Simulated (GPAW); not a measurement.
# EuSnP: exchange couplings by hand from total energies

Can a spin model with one coupling foretell the energy of a further order of EuSnP?

Method: PBE with U = 6 eV on Eu f; plane waves with GPAW's PAW setups, scalar-relativistic, in GPAW 26.7.0.

**1. The starting structure**

Symmetry: P4/nmm, No. 129, tetragonal system. Conventional cell: a = 4.278 Å, b = 4.278 Å, c = 8.762 Å, α = 90.00°, β = 90.00°, γ = 90.00°. Nearest to Eu lie 5 P at 2.96 to 3.03 Å. Sn has 1 P at 2.45 Å nearest. Nearest to P lie 1 Sn at 2.45 Å and 5 Eu at 2.96 to 3.03 Å. Farther neighbours are not listed.

**2. The parallel order**

All energies count from this run. A Hubbard U of customary size acts on the open shell; it was not fitted to this crystal.

Contents of order1.py:

```python
import json
import numpy as np
from ase import Atoms
from ase.parallel import paropen, parprint
from gpaw import GPAW

atoms = Atoms(['Eu', 'Eu', 'Sn', 'Sn', 'P', 'P'],
    cell=[[4.2783, 0.0, 0.0],
         [0.0, 4.2783, 0.0],
         [0.0, 0.0, 8.762]],
    scaled_positions=[[0.5, 0.0, 0.83066],
         [0.0, 0.5, 0.16934],
         [0.5, 0.0, 0.44808],
         [0.0, 0.5, 0.55192],
         [0.5, 0.0, 0.1681],
         [0.0, 0.5, 0.8319]],
    pbc=True,
    magmoms=[7.0, 7.0, 0.0, 0.0, 0.0, 0.0])
atoms.calc = GPAW(mode={'name': 'pw', 'ecut': 700},
    xc='PBE',
    kpts={'size': (8, 8, 4), 'gamma': True},
    occupations={'name': 'fermi-dirac', 'width': 0.05},
    convergence={'density': 1e-05, 'energy': 1e-05},
    maxiter=200,
    setups={'Eu': ':f,6.0'},
    symmetry={'tolerance': 1e-4},
    txt='order1.txt')
e = atoms.get_potential_energy(force_consistent=True)
res = {'free_energy': e, 'energy_sigma0': atoms.get_potential_energy(), 'fermi_energy': atoms.calc.get_fermi_level()}
res['moments'] = atoms.get_magnetic_moments().tolist()
res['total'] = atoms.get_magnetic_moment()
parprint('site moments (muB):', np.round(res['moments'], 3))
parprint(f"total moment: {res['total']:.3f} muB")
parprint(f'free energy: {e:.6f} eV')
atoms.calc.write('order1.gpw')
n = atoms.calc.get_pseudo_density()
up, down = (atoms.calc.get_pseudo_density(spin=i) for i in (0, 1))
np.savez('grids.npz', density=n, spin=up - down)
with paropen('results.json', 'w') as f:
    json.dump(res, f)
```

Started as:

```
> OMP_NUM_THREADS=1 mpirun -n 4 gpaw python order1.py > order1.log
```

Output:

```text
site moments (muB): [ 6.752e+00  6.752e+00 -5.000e-03 -5.000e-03 -4.700e-02 -4.700e-02]
total moment: 13.880 muB
free energy: -43.114761 eV

--- order1.txt ---
Input parameters:
  mode=PW(ecut=700),
  convergence={'density': 1e-05, 'energy': 1e-05},
  kpts=MonkhorstPack(size=(8, 8, 4), gamma=True),
  maxiter=200,
  occupations=Occupations(name='fermi-dirac', width=0.05),
  setups={'Eu': ':f,6.0'},
[...]
|         30 |         5.936 |     1.000 |         7.983 |     0.000 |
[...]
|         40 |         7.056 |     0.245 |        11.725 |     0.000 |
|         41 |         7.056 |     0.245 |        11.725 |     0.000 |
|         42 |         7.165 |     0.035 |        11.905 |     0.000 |
|        ... |               |           |               |           |
|         55 |        11.572 |     0.000 |        16.722 |     0.000 |

No gap
No difference between direct/indirect transitions

[key lines of the parts left out:]
Free energy:     -43.114761
Converged in 13 steps
dipole moment: (-49.527009, -49.527009, 0.000016)  # |e|*Ang
Fermi level: 7.000
```

It took 3.7 min on 4 MPI ranks of Arm Neoverse V1, shared host; peak memory 1.8 GiB.

Spin moment in the augmentation sphere by atom:

| atom | spin moment in the augmentation sphere (μB) |
| --- | --- |
| Eu1 | 6.75 |
| Eu2 | 6.75 |
| Sn3 | -0.01 |
| Sn4 | -0.01 |
| P5 | -0.05 |
| P6 | -0.05 |

This step gave:

| Item | Value |
| --- | --- |
| magnetization | 13.88 μB |
| final state | ferromagnetic |

After 13 cycles the largest moment stands at 6.75 μB.

**3. The orders used for the fit**

The other orders were run with the same settings, on meshes that hold the same points. Free energies (smearing 0.05 eV, its entropy term included) are divided by the number of Eu atoms; q is in fractions of the reciprocal vectors of the first run's cell.

| order | atoms | mesh | free energy (eV) | eV per Eu | largest moment (μB) |
| --- | --- | --- | --- | --- | --- |
| F ++ | 6 | 8×8×4 | -43.1148 | -21.5574 | 6.75 |
| AF q=(0,1/2,0) +-+- | 12 | 8×4×4 | -86.2281 | -21.5570 | 6.76 |

**4. Counting neighbours**

With E = −Σ J e_i·e_j over ordered pairs of unit vectors, turning a neighbour from parallel to opposed costs 2J a Eu atom. So an order lies 2 Σ n J over the parallel one, n being the opposed neighbours in each shell.

| shell | distance (Å) | neighbours | opposed in AF q=(0,1/2,0) +-+- | opposed in AF +- |
| --- | --- | --- | --- | --- |
| J1 | 4.24 | 4 | 2 | 4 |
| J2 | 4.28 | 4 | 2 | 0 |

Only J1 is kept.

**5. Solving**

```
2 × 2 × J1 = +0.35 meV    (AF q=(0,1/2,0) +-+-)
J1 = +0.09 meV
```

**6. The test**

The couplings now give the orders that were left out:

```
2 × 4 × (+0.09) = +0.72 meV    (AF +-)
```

The runs themselves:

| order | atoms | mesh | free energy (eV) | eV per Eu | largest moment (μB) | over the parallel order (meV) | foretold (meV) |
| --- | --- | --- | --- | --- | --- | --- | --- |
| AF +- | 6 | 8×8×4 | -43.1090 | -21.5545 | 6.75 | +2.89 | +0.72 |

**7. One more shell**

The miss asks for the next shell, which takes one more order into the fit and leaves none for a test.

```
2 × 2 × J1 + 2 × 2 × J2 = +0.35 meV    (AF q=(0,1/2,0) +-+-)
2 × 4 × J1 = +2.89 meV    (AF +-)
J1 = +0.36 meV
J2 = -0.27 meV
```

**8. Summary of results**

* J1 (Eu–Eu at 4.24 Å): 0.09 meV
* largest miss on the orders left out: 2.2 meV
* J1 with 2 shells: 0.36 meV
* J2 with 2 shells: -0.27 meV

What this shows: The model misses the order left out by 2.2 meV, 75 % of the span of the orders, so it fails: these couplings alone don't describe the crystal. With the next shell added the couplings are J1 = +0.36 and J2 = -0.27 meV, untested. The first dropped shell that the test feels is J2 at 4.28 Å. The site moments spread by 0.099 % over the orders. In a metal couplings reach far, and the mesh was not tested. The couplings are effective ones: further shells with opposed neighbours are folded into them or show in the miss. No mean-field temperature is given: it needs a model that holds, an unfrustrated order and couplings in all three dimensions. The f shell is half filled, so the spin-only picture is fair.

[Logs and program files are shortened in this print: banners, set-up blocks, solver, clock and traceback lines can be left out without a mark of their own.]

[Logs are printed without paths, hosts, clocks, repeated set-up lines and the standing remarks that a program may print on its own settings, such as how far it seeks lower states.]

[Hosts, paths, dates, database ids (printed as entryN), source tags and the programs' standing remarks are cut or masked in the printed files.]

[Where a cell is said to come from a database of computed structures, the database is the Materials Project.]
